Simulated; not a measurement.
# Formation energy and levels of the substitutional impurity Sc_Ga in GaN (F-43m)

Aim: at which Fermi levels does Sc_Ga in GaN (F-43m) change its charge? The model is a cell of 54 host atoms with 1 Ga taken out and 1 Sc put in.

Program: an electronic-structure code. Level of theory: place-levels on r2SCAN runs: charge-transition levels and formation energies with image-charge correction and potential alignment at the atomic sites; PAW set soft_1. Results are calculated unless marked as measured.

## 1. The starting structure

The cell holds 54 atoms: 26 Ga, 27 N and 1 Sc. Its edges and angles: a = 9.542 Å, b = 9.542 Å, c = 9.542 Å, α = 60.0°, β = 60.0°, γ = 60.0°. It derives from GaN (space group F-43m). Nearest the centre at fractional (0.333, 0.667, 0.667): Sc35 at 0.00 Å, N30 at 1.95 Å, N18 at 1.95 Å, N34 at 1.95 Å, N36 at 1.95 Å, Ga33 at 3.18 Å, Ga17 at 3.18 Å, Ga29 at 3.18 Å.

Structure file:

```xyz
54
Lattice="0.0000 6.7473 6.7473 6.7473 0.0000 6.7473 6.7473 6.7473 0.0000" Properties=species:S:1:pos:R:3 pbc="T T T"
Ga    0.0000    0.0000    0.0000
N     1.1245    1.1245    1.1245
Ga    2.2491    2.2491    0.0000
N     3.3736    3.3736    1.1245
Ga    4.4982    4.4982    0.0000
N     5.6227    5.6227    1.1245
Ga    2.2491    0.0000    2.2491
N     3.3736    1.1245    3.3736
Ga    4.4982    2.2491    2.2491
N     5.6227    3.3736    3.3736
Ga    6.7473    4.4982    2.2491
N     7.8718    5.6227    3.3736
Ga    4.4982    0.0000    4.4982
N     5.6227    1.1245    5.6227
Ga    6.7473    2.2491    4.4982
N     7.8718    3.3736    5.6227
Ga    8.9964    4.4982    4.4982
N    10.1209    5.6227    5.6227
Ga    0.0000    2.2491    2.2491
N     1.1245    3.3736    3.3736
Ga    2.2491    4.4982    2.2491
N     3.3736    5.6227    3.3736
Ga    4.4982    6.7473    2.2491
N     5.6227    7.8718    3.3736
Ga    2.2491    2.2491    4.4982
N     3.3736    3.3736    5.6227
Ga    4.4982    4.4982    4.4982
N     5.6227    5.6227    5.6227
Ga    6.7473    6.7473    4.4982
N     7.8718    7.8718    5.6227
Ga    4.4982    2.2491    6.7473
N     5.6227    3.3736    7.8718
Ga    6.7473    4.4982    6.7473
N     7.8718    5.6227    7.8718
Sc    8.9964    6.7473    6.7473
N    10.1209    7.8718    7.8718
Ga    0.0000    4.4982    4.4982
N     1.1245    5.6227    5.6227
Ga    2.2491    6.7473    4.4982
N     3.3736    7.8718    5.6227
Ga    4.4982    8.9964    4.4982
N     5.6227   10.1209    5.6227
Ga    2.2491    4.4982    6.7473
N     3.3736    5.6227    7.8718
Ga    4.4982    6.7473    6.7473
N     5.6227    7.8718    7.8718
Ga    6.7473    8.9964    6.7473
N     7.8718   10.1209    7.8718
Ga    4.4982    4.4982    8.9964
N     5.6227    5.6227   10.1209
Ga    6.7473    6.7473    8.9964
N     7.8718    7.8718   10.1209
Ga    8.9964    8.9964    8.9964
N    10.1209   10.1209   10.1209
```

Screening for the image-charge correction: ε∞ = 6.00, ε0 = 10.56, computed on the host (DFPT, PBEsol, on the r2SCAN cell), and a cell off the functional's own equilibrium shifts the ionic part.

The cell's shortest repeat is 9.5 Å.

## 2. Charge states

Levels follow from differences of total energies between charge states, each relaxed by itself.

Each atom starts 0.05 Å or so off its site in a random direction: a symmetric start keeps its symmetry, and would miss off-centre moves and Jahn–Teller distortions. Forces are taken on a 2×2×2 shifted mesh. The cell holds 1 electron more than the neutral one, with a uniform background that keeps it neutral on the whole. The electron count is odd, so at least one spin is unpaired; this run locks the moment at 1 μB.

The sampling was tested on the host first: at the k-points planned (1x1x1 shifted 0.25 0.25 0.25) its energy lies 0.067 eV an atom from the dense-mesh value, so the final energies take a denser sampling.

One state's input; the others differ in charge, spin, start and seed, and in occupations where the table says so.

Contents of qm1_M1.relax/input.yaml:

```yaml
crystal:
  lattice:
    - [0.0, 6.74729083, 6.74729083]
    - [6.74729083, 0.0, 6.74729083]
    - [6.74729083, 6.74729083, 0.0]
  atoms:
    - { symbol: Ga, position: [0.0, 0.0, 0.0] }
    - { symbol: "N", position: [0.08333333, 0.08333333, 0.08333333] }
    - { symbol: Ga, position: [0.0, 0.0, 0.33333333] }
    - { symbol: "N", position: [0.08333333, 0.08333333, 0.41666667] }
    - { symbol: Ga, position: [0.0, 0.0, 0.66666667] }
    - { symbol: "N", position: [0.08333333, 0.08333333, 0.75] }
    - { symbol: Ga, position: [0.0, 0.33333333, 0.0] }
    - { symbol: "N", position: [0.08333333, 0.41666667, 0.08333333] }
    - { symbol: Ga, position: [0.0, 0.33333333, 0.33333333] }
    - { symbol: "N", position: [0.08333333, 0.41666667, 0.41666667] }
    - { symbol: Ga, position: [0.0, 0.33333333, 0.66666667] }
    - { symbol: "N", position: [0.08333333, 0.41666667, 0.75] }
    - { symbol: Ga, position: [0.0, 0.66666667, 0.0] }
    - { symbol: "N", position: [0.08333333, 0.75, 0.08333333] }
    - { symbol: Ga, position: [0.0, 0.66666667, 0.33333333] }
    - { symbol: "N", position: [0.08333333, 0.75, 0.41666667] }
    - { symbol: Ga, position: [0.0, 0.66666667, 0.66666667] }
    - { symbol: "N", position: [0.08333333, 0.75, 0.75] }
    - { symbol: Ga, position: [0.33333333, 0.0, 0.0] }
    - { symbol: "N", position: [0.41666667, 0.08333333, 0.08333333] }
    - { symbol: Ga, position: [0.33333333, 0.0, 0.33333333] }
    - { symbol: "N", position: [0.41666667, 0.08333333, 0.41666667] }
    - { symbol: Ga, position: [0.33333333, 0.0, 0.66666667] }
    - { symbol: "N", position: [0.41666667, 0.08333333, 0.75] }
    - { symbol: Ga, position: [0.33333333, 0.33333333, 0.0] }
    - { symbol: "N", position: [0.41666667, 0.41666667, 0.08333333] }
    - { symbol: Ga, position: [0.33333333, 0.33333333, 0.33333333] }
    - { symbol: "N", position: [0.41666667, 0.41666667, 0.41666667] }
    - { symbol: Ga, position: [0.33333333, 0.33333333, 0.66666667] }
    - { symbol: "N", position: [0.41666667, 0.41666667, 0.75] }
    - { symbol: Ga, position: [0.33333333, 0.66666667, 0.0] }
    - { symbol: "N", position: [0.41666667, 0.75, 0.08333333] }
    - { symbol: Ga, position: [0.33333333, 0.66666667, 0.33333333] }
    - { symbol: "N", position: [0.41666667, 0.75, 0.41666667] }
    - { symbol: Sc, position: [0.33333333, 0.66666667, 0.66666667], spin: 1.0 }
    - { symbol: "N", position: [0.41666667, 0.75, 0.75] }
    - { symbol: Ga, position: [0.66666667, 0.0, 0.0] }
    - { symbol: "N", position: [0.75, 0.08333333, 0.08333333] }
    - { symbol: Ga, position: [0.66666667, 0.0, 0.33333333] }
    - { symbol: "N", position: [0.75, 0.08333333, 0.41666667] }
    - { symbol: Ga, position: [0.66666667, 0.0, 0.66666667] }
    - { symbol: "N", position: [0.75, 0.08333333, 0.75] }
    - { symbol: Ga, position: [0.66666667, 0.33333333, 0.0] }
    - { symbol: "N", position: [0.75, 0.41666667, 0.08333333] }
    - { symbol: Ga, position: [0.66666667, 0.33333333, 0.33333333] }
    - { symbol: "N", position: [0.75, 0.41666667, 0.41666667] }
    - { symbol: Ga, position: [0.66666667, 0.33333333, 0.66666667] }
    - { symbol: "N", position: [0.75, 0.41666667, 0.75] }
    - { symbol: Ga, position: [0.66666667, 0.66666667, 0.0] }
    - { symbol: "N", position: [0.75, 0.75, 0.08333333] }
    - { symbol: Ga, position: [0.66666667, 0.66666667, 0.33333333] }
    - { symbol: "N", position: [0.75, 0.75, 0.41666667] }
    - { symbol: Ga, position: [0.66666667, 0.66666667, 0.66666667] }
    - { symbol: "N", position: [0.75, 0.75, 0.75] }
  host:
    repeats: [3, 3, 3]
    atoms:
      - { symbol: Ga, position: [0.0, 0.0, 0.0] }
      - { symbol: "N", position: [0.25, 0.25, 0.25] }
total_charge: -1
basis:
  ecutwfc: 500
  xc_grid: 2
hamiltonian:
  xc: r2scan
  pseudopotentials: { kind: paw, paw: { folder: soft_1 } }
kpoints:
  mp_grid: { grid: [2, 2, 2], shift: [0.5, 0.5, 0.5] }
magnetization:
  spin_polarized: true
  initial_magnetization: 1
  spin_locking: { lock_magnetization: hard }
scf:
  occupations: { method: fixed }
  max_iter: 100
output:
  forces: true
  charged_corrections:
    epsilon: 6.0
    static_epsilon: 10.56
    defect_position: [0.333333, 0.666667, 0.666667]
relax:
  f_tol: 0.02
  max_steps: 80
  random_displacement: { amplitude: 0.05, seed: 7944 }
checkpoint:
  write: "../qm1_M1.relax.run"
  compress: false
  write_wavefunctions: true
  write_every: 100000
```

Started as:

```console
dft run input.yaml --threads 4 --pin off --max-ram 7536MiB --backend cpu --events-out ev --progress --plain --runs-dir out
```

The run of this state that the levels use, under r2SCAN:

Contents of qm1_M1.point/input.yaml:

```yaml
crystal:
  checkpoint: "../qm1_M1.relax.run"
  host: checkpoint
total_charge: -1
basis:
  ecutwfc: 500
  xc_grid: 2
hamiltonian:
  xc: r2scan
  pseudopotentials: { kind: paw, paw: { folder: soft_1 } }
kpoints:
  mp_grid: { grid: [2, 2, 2], shift: [0.5, 0.5, 0.5] }
magnetization:
  spin_polarized: true
  initial_magnetization: 1
  spin_locking: { lock_magnetization: hard }
scf:
  occupations: { method: fixed }
  max_iter: 100
output:
  forces: true
  eigenvalues: true
  charged_corrections:
    epsilon: 6.0
    static_epsilon: 10.56
    defect_position: [0.333333, 0.666667, 0.666667]
  eigenstates: { localisation: true }
  populations: true
  efg: {}
  band_densities: [{ bands: [v1, v1] }, { bands: [c1, c1] }]
  write_density: true
  write_potential: true
  volumetric_format: npy
checkpoint:
  read: "../qm1_M1.relax.run"
  write: "../qm1_M1.point.run"
  compress: false
  write_wavefunctions: false
  write_every: 100000
```

Relaxations under r2SCAN at a 2×2×2 shifted mesh; times on 4 threads of Arm Neoverse V2, shared host:

```
charge  moment (μB)  occupations    outcome  steps  largest displacement against the far atoms (Å)     time
    −1            1        fixed  converged      7                                            0.10   12 min
     0            0        fixed  converged      4                                            0.10  3.6 min
```

Single points under r2SCAN at a 2×2×2 shifted mesh; times on 4 threads of Arm Neoverse V2, shared host:

```
charge  moment (μB)  occupations    outcome     time
    −1            1        fixed  converged  1.9 min
     0            0        fixed  converged     46 s
```

Distances (Å) from Sc35 to the nearest atoms after relaxation with r2SCAN:

```
charge  moment (μB)      1.      2.      3.      4.       5.       6.
    −1            1  N 2.04  N 2.04  N 2.04  N 2.04  Ga 3.20  Ga 3.20
     0            0  N 2.05  N 2.05  N 2.05  N 2.05  Ga 3.20  Ga 3.20
```

## 3. Placing the levels, r2SCAN

A charged cell interacts with its images and the background, and its potential has another zero than the host's. place-levels removes the first by a point-charge model, screened by the static dielectric constant since the ions have relaxed around the charge, and the second by comparing potentials at atoms far from the defect.

The host is a run of the defect-free crystal in the same cutoffs, grids and k-points, so that basis and sampling errors cancel in part in the differences. The host is run in a cell of 2 atoms on a matching mesh. Its band edges are searched through the zone by a band path, so the gap is smaller than, or equal to, that on the mesh. Chemical potentials are energies per atom of Ga (alpha-Ga (Cmce)) and Sc (hcp), run with the same functional and cutoff.

Contents of levels.point.yaml:

```yaml
host:
  run: host.point.run
states: [qm1_M1.point.run, q0.point.run]
geometry_from:
  qm1_M1.point.run: qm1_M1.relax.run
  q0.point.run: q0.relax.run
  host.point.run: host.relax.run
chemical_potentials:
  Ga:
    energy: -3790.270342
    dataset: <sha256 of the dataset>
  Sc:
    energy: -2140.560492
    dataset: <sha256 of the dataset>
epsilon: 6.0
static_epsilon: 10.56
vertical:
  - { from: qm1_M1.point.run, to: qm1_M1.point_neutral.run }
```

Started as:

```console
dft place-levels levels.point.yaml -- --threads 4 --pin off --max-ram 7536MiB
```

Numbers of over 12 decimals in the logs are rounded to 6 here.

The program printed:

```text
(0/-1) 2.196 eV above the valence edge (+3.719 eV without the band-filling correction), in the conduction band
formation energy of charge 0: -1.813 eV with the Fermi level at the valence edge
formation energy of charge -1: +0.383 eV with the Fermi level at the valence edge
vertical -1 to 0: no energy, since no alignment is typed
  the change from vertical[0].from (qm1_M1.point.run) to vertical[0].to (qm1_M1.point_neutral.run): by its potential at epsilon 6 it stands at 0.920 0.254 0.254, with an rms radius of about 5.8 Å (3.3 3.3 3.3 Å across the planes of the cell's vectors); [...]
  edges by r2scan, gap 2.168 eV; the host is sampled to repeats of 19.08 Å
  the defect's cells are sampled to repeats of 19.08 Å, like sampling
  charge 0: +0.000 eV for its dipole among its images, +0.000 omitted
  charge -1: -111101.0931 eV with its correction of +0.037 eV, at epsilon 10.56, aligned at sites: +0.1951 eV, mean over 19 atomic sites at or beyond 4.77 Å from the defect at [0.3333, 0.6667, 0.6667], with +0.000000 for the charge's moments and without [...]
  of states[0] (qm1_M1.point.run): it parts from the run at its places by a charge that spreads by about 3.3 Å along one vector (1.3 Å or more is wide), by its potential at epsilon 6, taken for that of held ions (one typed too small widens it), where the cell [...]
  of vertical[0].from (qm1_M1.point.run): stability_check_not_made; [...]
```

Wall time 0.19 s (4 threads of Arm Neoverse V2, shared host).

Levels between the charges placed, in eV above the valence top:

```
        gap (eV)  (0/−1)
r2SCAN      2.17    2.20
```

Corrections by state:

```
charge  moment (μB)  image terms and alignment (eV)  band filling (eV)  ε used  over the lowest of its charge, as the program ranks them, band filling apart (eV)
     0          0.0                           0.000                  -       -                                                                              0.000
    −1          1.0                           0.037             -1.523   10.56                                                                              0.000
```

The charged structures listed were also run neutral, and place-levels reads from each pair, by the potential or the spins, how wide the charge is by which they differ; that can be the carrier of either run.

```
charge  rms radius (Å)  spread where it is widest against the cell (Å)  wide from (Å)  reading
    −1             5.8                                            3.34           1.35     wide
```

The neutral runs of these pairs need not share the spin of the lowest neutral state, and very wide values only mean spread over the cell.

From the program's caveats on the states, each cut to its opening words:

- charge −1 (1 μB): it parts from the run at its places by a charge that spreads by about 3.3 Å along one vector (1.3 Å or more is wide), by its potential at epsilon 6, taken for [...]
- charge −1 (1 μB): a band-filling correction moves a carrier to the host's band edge, which changes its energy by -1.523 eV
- charge −1 (1 μB): flagged: stability check not made

Formation energies (eV), elemental references (Δμ(Ga) = 0.00 eV, Δμ(Sc) = 0.00 eV):

```
charge  Fermi level at the valence top  at the conduction bottom
     0                           -1.81                     -1.81
    −1                            0.38                     -1.79
```

## 4. Outcome

* gap of the host: 2.17 eV (r2SCAN)
* level (0/minus 1): 2.20 eV above the valence top, past the conduction bottom (3.72 eV above the valence top without the band-filling term)
* lowest of the charges placed, just above the valence top (0.02 eV): 0
* lowest of the charges placed, just below the conduction bottom (0.02 eV): 0
* lowest formation energy at mid-gap of the charges run, elemental references: -1.81 eV

**Reading.** Of the charges placed (−1 and 0), 0 is the lowest from 0.02 eV above the valence top to 0.02 eV below the conduction bottom, a gap of 2.17 eV. Charges above 0 were not placed, so these runs say nothing of levels that involve them. States placed: 0 at 0 μB; −1 at 1 μB. Other spin states or structures, where not listed, weren't placed. The program finds carriers beyond a band edge of the host and adds a band-filling term at charge −1 (-1.52 eV); steps to such a charge show no bound level, and a defect level inside a band would be read the same way. Sc is taken at its element; compounds, which aren't counted here, bound the chemical potentials and would shift these formation energies. The lowest formation energy (elemental references) is negative across the gap, so the defect would form by itself: these chemical potentials lie beyond what competing compounds allow, or the host is unstable against it. Limits: r2SCAN makes the gap too small and tends to spread out bound carriers; where a gas molecule sets a chemical potential or the host's formation energy, its binding is uncorrected.

[Logs are printed without paths, hosts, clocks, repeated set-up lines and the standing remarks that a program may print on its own settings, such as how far it seeks lower states.]

[Hosts, paths, dates, database ids (printed as entryN), source tags and the programs' standing remarks are cut or masked in the printed files.]

[Where a table of states has a column of steps, it counts the stored structures, which are thinned; the runs took as many ionic steps or more.]

[A defect's name tells the site on which it was built; relaxed atoms can leave that site.]

[For some hosts the program warned that the k-mesh of the response run may be too coarse for force constants and the static dielectric constant; such warnings are not shown here.]
